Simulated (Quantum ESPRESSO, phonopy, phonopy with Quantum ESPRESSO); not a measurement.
# Grüneisen parameters and expansion of Be2C (Fm-3m), part 9 of 9

Aim: how the vibrations of Be2C shift with volume, and the expansion that follows.

Measurements to reproduce:
- heat capacity C_P per formula unit 43.3 J/mol/K near room temperature (given in “High-Throughput Prediction of Finite-Temperature Properties using the Quasi-Harmonic Approximation”, 2016, arXiv:1603.06924)

Quantum ESPRESSO 7.5; DFT LDA, scalar-relativistic, plane waves, GBRV ultrasoft pseudopotentials.

So far. Step 25 (Self-consistent run, V/V0 1.05): The run ends at a pressure of -9.75 GPa. Step 26 (Zone-centre response): The Born charges sum to zero within 0.029 e; the rest is removed before use. Acoustic frequencies in this log differ from zero by the error of the sum rule, which ph.x does not impose.

The database entry behind the starting cell differs from later determinations by our own check (0.1 to 0.3 % short, probably kX units), so it need not match the best structure at ambient conditions.

**28. Lattice dynamics at this volume, V/V0 1.05**

This step: DFT LDA, scalar-relativistic, plane waves, GBRV ultrasoft pseudopotentials (phonopy with Quantum ESPRESSO 4.10.0 / 7.5).

It took 4.9 min on 4 threads of Arm Neoverse N1, shared host.

Phonopy, LO-TO term from ph.x's tensors. Phonon branches along the path, in cm⁻¹:

```
    point  branch 1  branch 2  branch 3  branch 4  branch 5  branch 6  branch 7  branch 8  branch 9
        Γ         0         0         0       618       618       682       682       682       917
  halfway       293       293       542       566       586       586       703       703       925
        X       391       391       412       601       601       702       702       761       939
  halfway       395       400       432       593       621       700       706       748       923
        U       395       428       490       568       661       694       714       720       881
jump to K       395       428       490       568       661       694       714       720       881
  halfway       310       371       520       578       585       653       676       707       874
        Γ         0         0         0       618       618       682       682       682       917
  halfway       292       292       442       612       612       656       656       685       887
        L       420       420       590       590       605       642       642       784       786
  halfway       422       454       503       578       627       649       718       771       812
        W       367       438       567       567       613       682       682       809       842
  halfway       376       428       452       608       616       673       737       738       908
        X       391       391       412       601       601       702       702       761       939
```

The phonon branches as a text plot (rows in cm⁻¹):

```
    920 |****************          *********                 ****
    881 |                **     ***         ***             *
    841 |                  *****               *       *****
    802 |                                       ************
    763 |          *****   ***                  *   ***     * ***
    724 |         *    ****   ***              *     ***    ****
    685 |**************************************     *   **** ****
    646 |  **   **      *** *********       *************   *
    607 |*****    *******     ** *******************   **********
    567 |     ****       ** *******            *  *********
    528 |     ****         *  ***            **     *  **  **
    489 |                ** **                       **
    450 |         *    **  *  **            *       **********
    411 |    *     ********      **             ***** **     ****
    372 |         ****     ******              *        *********
    333 |       **                         * **
    294 |  ** **                *****       *
    254 |                        **      **
    215 |    *                     **      *
    176 |  **                      **    **
    137 | *                          *  *
     98 | *                          *  *
     59 |
     20 |*                            **
         Γ           X  U|K            Γ         L        W     X
```

No mode is imaginary beyond numerical noise along the path. The highest zone-centre mode (no LO–TO term) moved by -5.7 % for a volume change of +5.0 %.

The time given is that of the 2 pw.x runs on displaced cells behind this step.

**29. How the modes move with volume**

This step: DFT LDA, scalar-relativistic, plane waves, GBRV ultrasoft pseudopotentials (phonopy 4.10.0).

This step gave:

```yaml
share_of_modes_with_a_negative_grueneisen_parameter: 0
```

Mean Grüneisen, by row:

```
T (K)  heat-capacity-weighted mean  root mean square
   50                        0.897             0.927
  100                        1.118             1.174
  200                        1.212             1.256
  300                        1.224             1.263
  500                        1.227             1.263
  800                        1.226             1.261
```

Table of mean mode Grueneisen parameter by wavenumber:

```
wavenumber (cm⁻¹)  mean mode Grueneisen parameter
               16                               -
               49                               -
               82                           0.811
              114                           0.865
              147                           0.934
              179                           0.811
              212                           0.982
              244                           0.853
              277                             0.9
              310                               1
              342                           0.966
              375                            1.06
              408                            1.38
              440                            1.33
              473                            1.24
              505                            1.21
              538                            1.16
              570                             1.2
              603                            1.06
              636                            1.17
              668                            1.33
              701                            1.45
              734                            1.42
              766                            1.31
              799                            1.12
              831                            1.11
              864                            0.99
              896                           0.967
              929                           0.966
              962                           0.948
```

Volume series, by row:

```
 V/V0  V (Å³/atom)  pressure (GPa)  E - E0 (meV/atom)  gap (eV)  zero-point energy (meV/atom)  lowest on the path (cm⁻¹)  highest at Gamma without the LO-TO term (cm⁻¹)
 0.97        6.291            6.89              4.348      1.22                         123.3                        0.1                                           749.5
0.985        6.388             3.3               1.14     1.212                         121.1                        0.1                                           736.2
    1        6.486          -0.056                  0     1.204                         118.9                        0.1                                           723.2
1.015        6.583          -3.194              0.847     1.197                         116.7                        0.1                                           710.6
 1.03         6.68          -6.132              3.571     1.189                         114.6                        0.1                                             698
 1.05         6.81           -9.75              9.845      1.18                         111.8                        0.1                                           681.9
```

Table of optical frequency at Gamma without the LO-TO term by V/V0:

```
  V/V0  mode 4 (cm⁻¹)  mode 7 (cm⁻¹)
0.9700            712            750
0.9850            693            736
1.0000            675            723
1.0150            658            711
1.0300            641            698
1.0500            618            682
```

Grüneisen at points, by row:

```
point  branch  frequency (cm⁻¹)  mode Grüneisen parameter
    Γ       4             675.4                      1.75
    Γ       6             723.2                      1.18
    Γ       9             965.7                      1.04
    X       1             427.8                      1.74
    X       3             447.1                      1.61
    X       4             626.9                      0.78
    X       6             758.4                       1.6
    X       8             802.7                      1.08
    X       9             977.1                      0.81
    U       1               433                      1.78
    U       2               466                      1.66
    U       3             521.1                      1.21
    U       4             589.9                      0.71
    U       5             699.5                         1
    U       6             752.5                      1.62
    U       7               758                      1.21
    U       8             762.6                      1.26
    U       9             920.3                       0.9
    K       1               433                      1.78
    K       2               466                      1.66
    K       3             521.1                      1.21
    K       4             589.9                      0.71
    K       5             699.5                         1
    K       6             752.5                      1.62
    K       7               758                      1.21
    K       8             762.6                      1.26
    K       9             920.3                       0.9
    L       1             431.7                      0.57
    L       3               628                      1.26
    L       5               654                      1.52
    L       6             702.7                      1.78
    L       8             816.6                      0.83
    L       9             821.4                      0.91
    W       1             407.4                      1.98
    W       2             470.7                      1.42
    W       3             599.1                      1.04
    W       5             646.9                      1.03
    W       6             730.1                       1.4
    W       8             855.8                      1.17
    W       9             880.5                      0.91
```

The printed pressures lie 0.21 GPa below −dE/dV of the same runs on average, in a series that spans 17 GPa: energy and stress disagree, as they do when the basis is incomplete, so the pressures are not converged.

**30. Free-energy fit**

Numbers from this step:

| Quantity | Value |
| --- | --- |
| volume expansion coefficient at 300 K | 19.54 1e-6/K |
| isothermal bulk modulus at 300 K | 205.9 GPa |
| C_P at 300 K | 12.73 J/mol-atom/K |
| Grüneisen parameter at 300 K | 1.266 |

The energy (each curve on its own zero) by volume; values in meV/atom:

```
volume (Å³/atom)  static  F at 0 K  F at 300 K  F at 1300 K
           6.291    4.35      9.96        10.6         20.9
           6.388    1.14      4.49        4.89         11.2
           6.486       0      1.14         1.3         3.61
           6.583    0.85     -0.16       -0.26        -1.97
           6.680    3.57      0.41        0.05         -5.8
           6.810    9.84      3.91        3.18        -8.18
```

Phonopy-qha, vinet fit of F(V) at each temperature; no electronic free energy. Qha vinet, by row:

```
T (K)  fitted volume (Å³/atom)  alpha_V (1e-6/K)  B_T (GPa)  C_P (J/mol-atom/K)  Grueneisen
  100                    6.601              1.44      208.6               0.942       1.286
  150                    6.602              5.13      208.3               3.368       1.259
  200                    6.605             10.17      207.7                6.66       1.261
  250                    6.609             15.18      206.9               9.919       1.264
  300                    6.615             19.54      205.9               12.73       1.266
  350                    6.622             23.12      204.7               15.02       1.268
  400                     6.63             26.02      203.5               16.86        1.27
  450                    6.639             28.37      202.2               18.32       1.272
  500                    6.649             30.31      200.8               19.49       1.274
  550                    6.659             31.92      199.4               20.44       1.276
  600                     6.67             33.29        198               21.23       1.279
  650                    6.681             34.47      196.5               21.88       1.281
  700                    6.693             35.51      195.1               22.43       1.284
  750                    6.705             36.44      193.6               22.91       1.287
  800                    6.717             37.28      192.1               23.32        1.29
  850                     6.73             38.06      190.6               23.68       1.293
```

Volume expansion coefficient, phonopy-qha, Vinet against temperature:

temperature (K), volume expansion coefficient, phonopy-qha, Vinet (1e-6/K) and a bar:
```
       75        0.5 
      100        1.4 #
      125        3.0 ##
      150        5.1 ####
      175        7.6 ######
      200       10.2 ########
      225       12.7 ##########
      250       15.2 ############
      275       17.5 #############
      300       19.5 ###############
      325       21.4 #################
      350       23.1 ##################
      375       24.6 ###################
      400       26.0 ####################
      425       27.3 #####################
      450       28.4 ######################
      475       29.4 #######################
      500       30.3 ########################
      525       31.1 ########################
      550       31.9 #########################
      575       32.6 #########################
      600       33.3 ##########################
      625       33.9 ##########################
      650       34.5 ###########################
      675       35.0 ###########################
      700       35.5 ############################
      725       36.0 ############################
      750       36.4 ############################
      775       36.9 #############################
      800       37.3 #############################
      825       37.7 #############################
      850       38.1 ##############################
      875       38.4 ##############################
```

The fit gives a volume expansion of 19.5 × 10⁻⁶/K at 300 K.

**31. Summary of results**

- volume expansion coefficient at 300 K: 19.54 1e-6/K
- isothermal bulk modulus at 300 K: 205.9 GPa
- C_P at 300 K: 12.73 J/mol-atom/K
- Grüneisen parameter at 300 K: 1.266
- mean mode Grüneisen parameter at 300 K: 1.22

What this shows: Near room temperature Be2C expands by 19.5 × 10⁻⁶/K in volume by LDA, with C_P = 12.7 J/(mol K) per mole of atoms and B_T = 206 GPa. The q-mesh is coarse, and the expansion can converge slowly with it. The table stops at 875 K because beyond it the fitted volume comes within 1 % of the largest computed cell, where the fit loses its support. C_P at room temperature is 51 % of the classical 3R an atom, so the stiffest modes are still partly frozen out. A measured heat capacity per formula unit near room temperature is 43.3 J/mol/K (arXiv:1603.06924); the calculated 38.2 J/mol/K differs by -12 %. The heat-capacity-weighted Grüneisen parameter goes from 0.897 at 50 K to 1.23 at 800 K. Weighting γ by the density of states and each mode's heat capacity at 300 K, modes below 330 cm⁻¹ give about 4 % of the sum of γC that drives the expansion, those up to 660 cm⁻¹ 57 % and the rest 39 %. Among the labelled points γ is largest for branch 1 at W (407 cm⁻¹, 2.0) and smallest for branch 1 at L (432 cm⁻¹, 0.57). The supercell is small: only its own wavevectors are exact, and branches between them are interpolated and can be misplaced. The printed pressures lie 0.21 GPa below −dE/dV of the same runs on average, in a series that spans 17 GPa: energy and stress disagree, as they do when the basis is incomplete, so the pressures are not converged.

[Logs are printed without paths, hosts, clocks, repeated set-up lines and the standing remarks that a program may print on its own settings, such as how far it seeks lower states.]

[Hosts, paths, dates, database ids (printed as entryN), source tags and the programs' standing remarks are cut or masked in the printed files.]

[A step with changed settings may run another functional than the one named; its input shows which.]

[Of the runs on displaced cells, only some may be shown.]
